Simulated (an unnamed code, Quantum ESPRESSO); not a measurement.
# CdF2 (Fm-3m): potentials for phonons, part 3 of 4

Wanted: the same phonon run on CdF2 (Fm-3m) at several levels.

Quantum ESPRESSO 7.5; DFT LDA, scalar-relativistic, plane waves, GBRV ultrasoft pseudopotentials.

So far, mean static dielectric tensor (ions relaxed, fixed cell): step 6 (modes with the sum rule) 7.76. The relaxed cell has a = 5.292 Å (conventional setting).

## Step 9: Self-consistent run for the response, LDA, PseudoDojo stringent NC

Level of this step: DFT LDA, scalar-relativistic, plane waves, PseudoDojo stringent norm-conserving pseudopotentials (Quantum ESPRESSO).

Input file scf.in:

```
&control
   calculation = 'scf'
   prefix = 'x'
   outdir = './tmp'
   pseudo_dir = './pseudo'
   tprnfor = .true.
   tstress = .true.
/
&system
   ibrav = 0
   nat = 3
   ntyp = 2
   ecutwfc = 94.0
   occupations = 'fixed'
   nbnd = 19
/
&electrons
   conv_thr = 1.0d-12
   mixing_beta = 0.7
   electron_maxstep = 100
/
ATOMIC_SPECIES
 Cd    112.4140  Cd.upf
 F      18.9984  F.upf
CELL_PARAMETERS angstrom
    -2.646053859    0.000000000    2.646053859
     0.000000000    2.646053859    2.646053859
    -2.646053859    2.646053859    0.000000000
ATOMIC_POSITIONS crystal
 Cd     0.000000000   0.000000000   0.000000000
 F      0.750000000   0.750000000   0.750000000
 F      0.250000000   0.250000000   0.250000000
K_POINTS automatic
 8 8 8 0 0 0
```

Started as:

```console
> OMP_NUM_THREADS=1 mpirun -n 4 pw.x -nk 4 -in scf.in > scf.out
```

Output:

```text
[banners, grids, parts of the stress and lines that vanish by symmetry left out]
[banner, memory and clock lines left out]
Program PWSCF v.7.5

[...]
kinetic-energy cutoff     =      94.0000  Ry
     charge density cutoff     =     376.0000  Ry
     scf convergence threshold =      1.0E-12
[...]
Exchange-correlation= SLA  PW   NOGX NOGC
                           (   1   4   0   0   0   0   0)
[...]
48 Sym. Ops., with inversion, found
[...]
number of k points=    29
[...]
End of self-consistent calculation
[...]
highest occupied, lowest unoccupied level (ev):     6.9617    9.9772
!    total energy              =    -449.01552263 Ry
[...]
convergence has been achieved in  13 iterations
[...]
atom    1 type  1   force =     0.00000000    0.00000000    0.00000000
     atom    2 type  2   force =     0.00000000    0.00000000   -0.00000000
     atom    3 type  2   force =    -0.00000000    0.00000000    0.00000000
     Total force =     0.000000     Total SCF correction =     0.000000
[...]
total   stress  (Ry/bohr**3)                   (kbar)     P=       -0.52
[...]
XML data file, charge density, pseudopotentials, collected wavefunctions
```

Read from the output:

```yaml
pressure: -0.05200 GPa
gap_on_the_k_mesh: 3.015 eV
```

## Step 10: Zone-centre response, LDA, PseudoDojo stringent NC

It starts from a fresh copy of the ground state of step 9.

Input file ph.in:

```
phonons
&inputph
   prefix = 'x'
   outdir = './tmp'
   fildyn = 'g.dyn'
   tr2_ph = 1.0d-18
   epsil = .true.
/
0.000000000 0.000000000 0.000000000
```

Started as:

```console
> OMP_NUM_THREADS=1 mpirun -n 4 ph.x -nk 4 -in ph.in > ph.out
```

Output:

```text
[banners, grids, parts of the stress and lines that vanish by symmetry left out]
[banner, memory and clock lines left out]
Program PHONON v.7.5

[...]
Exchange-correlation= PW
                           (   1   4   0   0   0   0   0)
[...]
kinetic-energy cut-off    =      94.0000  Ry
     charge density cut-off    =     376.0000  Ry
     convergence threshold     =      1.0E-18
[...]
Exchange-correlation= PW
                           (   1   4   0   0   0   0   0)
[...]
q = (   0.0000000   0.0000000   0.0000000 )
     49 Sym.Ops. (with q -> -q+G )
     G cutoff =  476.2700  (  30827 G-vectors)     FFT grid: ( 45, 45, 45)
     number of k points=    29
[...]
Mode symmetry, O_h (m-3m)  point group:
[...]
Dielectric constant
[...]
End of electric fields calculation
          Dielectric constant in cartesian axis
          (       2.915876717       0.000000000      -0.000000000 )
[...]
Effective charges Sum: Mean:        0.00106
[...]
Effective charges (d Force / dE) in cartesian axis with asr applied:
           atom    1  Cd    Mean Z*:        2.45187
[...]
atom    2  F     Mean Z*:       -1.22594
[...]
atom    3  F     Mean Z*:       -1.22594
[...]
q = (    0.000000000   0.000000000   0.000000000 )
[...]
freq (    1) =      -0.045809 [THz] =      -1.528028 [cm-1]
     freq (    2) =      -0.045809 [THz] =      -1.528028 [cm-1]
     freq (    3) =      -0.045809 [THz] =      -1.528028 [cm-1]
     freq (    4) =       7.211149 [THz] =     240.538052 [cm-1]
     freq (    5) =       7.211149 [THz] =     240.538052 [cm-1]
     freq (    6) =       7.211149 [THz] =     240.538052 [cm-1]
     freq (    7) =       9.615569 [THz] =     320.740845 [cm-1]
     freq (    8) =       9.615569 [THz] =     320.740845 [cm-1]
     freq (    9) =       9.615569 [THz] =     320.740845 [cm-1]
[...]
Mode symmetry, O_h (m-3m)  point group:
     freq (   1-   3) =         -1.5  [cm-1]   --> T_1u G_15  G_4- I
     freq (   4-   6) =        240.5  [cm-1]   --> T_1u G_15  G_4- I
     freq (   7-   9) =        320.7  [cm-1]   --> T_2g G_25' G_5+ R
```

Read from the output:

```
miss of the charge sum rule                                       : 0.001070 e
largest acoustic frequency at the zone centre before the sum rule : -1.53 cm⁻¹
highest optical zone-centre mode (no LO-TO term)                  : 320.7 cm⁻¹
lowest optical zone-centre mode                                   : 240.5 cm⁻¹
mean high-frequency dielectric constant                           : 2.916
largest Born charge in size (third of the trace)                  : 2.452 e
```

Optical modes; normalised displacements of the dynamical-matrix file. Modes at Γ, with each element's share of the kinetic energy:

| mode | frequency (cm⁻¹) | symmetry | Cd % | F % |
| --- | --- | --- | --- | --- |
| 1 | 240.5 | T1u | 25 | 75 |
| 2 | 240.5 | T1u | 25 | 75 |
| 3 | 240.5 | T1u | 25 | 75 |
| 4 | 320.7 | T2g | 0 | 100 |
| 5 | 320.7 | T2g | 0 | 100 |
| 6 | 320.7 | T2g | 0 | 100 |

Displacements in mode 3 (240.5 cm⁻¹), the largest set to 1:
```
Cd1  0.07  0.04 -0.34
F2  -0.20 -0.12  1.00
F3  -0.20 -0.12  1.00
```

Displacements in mode 6 (320.7 cm⁻¹), the largest set to 1:
```
Cd1  0.00  0.00  0.00
F2  -1.00 -0.64 -0.10
F3   1.00  0.64  0.10
```

The acoustic modes at Γ come out as far as 1.5 cm⁻¹ from zero, where they should vanish, a small numerical error; the Born charges miss their sum rule by 0.0011 e, which is good.

## Step 11: Modes with the sum rule, LDA, PseudoDojo stringent NC

Input file dynmat.in:

```
&input
   fildyn = 'g.dyn'
   asr = 'simple'
   lperm = .true.
/
```

Started as:

```console
> dynmat.x -in dynmat.in > dynmat.out
```

Output:

```text
[banners, grids, parts of the stress and lines that vanish by symmetry left out]
[banner, memory and clock lines left out]
Program DYNMAT v.7.5

     Reading Dynamical Matrix from file g.dyn
     ...Force constants read
     ...epsilon and Z* read
     A direction for q was not specified:TO-LO splitting will be absent

     Polarizability (A^3 units)
     multiply by 0.610268 for Clausius-Mossotti correction
         5.649158    0.000000    0.000000
         0.000000    5.649158   -0.000000
[...]
IR activities are in (D/A)^2/amu units

# mode   [cm-1]    [THz]      IR
    1     -0.00   -0.0000    0.0000
    2     -0.00   -0.0000    0.0000
[...]
8    320.75    9.6157    0.0000
    9    320.75    9.6157    0.0000

Electronic dielectric permittivity tensor (relative, adimensional)
[...]
... with zone-center polar mode contributions
[...]
0.000000    7.774478   -0.000000
         0.000000   -0.000000    7.774478

[end of the log left out, with the tail of the file of modes that dynmat.x writes under the same name]
```

This step gave:

| Quantity | Value |
| --- | --- |
| highest optical zone-centre mode (no LO-TO term) | 320.8 cm⁻¹ |
| mean static dielectric constant | 7.774 |

Zone-centre frequencies as printed; negative means imaginary. Modes:

| mode | frequency (cm⁻¹) |
| --- | --- |
| 1 | 0 |
| 2 | 0 |
| 3 | 0 |
| 4 | 240.5 |
| 5 | 240.5 |
| 6 | 240.5 |
| 7 | 320.8 |
| 8 | 320.8 |
| 9 | 320.8 |

With LDA and PseudoDojo stringent NC the highest optical mode lies at 321 cm⁻¹, +0.8 % from the first level, in a cell 0.9 % smaller.

## Step 12: All levels side by side

Simple sum rule. Levels:

| functional | potentials | ecutwfc (Ry) | volume (Å³/atom) | pressure (GPa) | gap (eV) | mode 4 (cm⁻¹) | mode 5 (cm⁻¹) | mode 6 (cm⁻¹) | mode 7 (cm⁻¹) | mode 8 (cm⁻¹) | mode 9 (cm⁻¹) | mean ε∞ |
| --- | --- | --- | --- | --- | --- | --- | --- | --- | --- | --- | --- | --- |
| LDA | GBRV ultrasoft | 45 | 12.46 | 0.07 | 2.912 | 239.8 | 239.8 | 239.8 | 318.2 | 318.2 | 318.2 | 2.927 |
| LDA | PseudoDojo stringent norm-conserving | 94 | 12.35 | -0.05 | 3.015 | 240.5 | 240.5 | 240.5 | 320.8 | 320.8 | 320.8 | 2.916 |

(Continued in part 4 of 4.)

[Host names and launcher messages were left out of these logs when they were recorded.]

[Logs are printed without paths, hosts, clocks, repeated set-up lines and the standing remarks that a program may print on its own settings, such as how far it seeks lower states.]

[Hosts, paths, dates, database ids (printed as entryN), source tags and the programs' standing remarks are cut or masked in the printed files.]
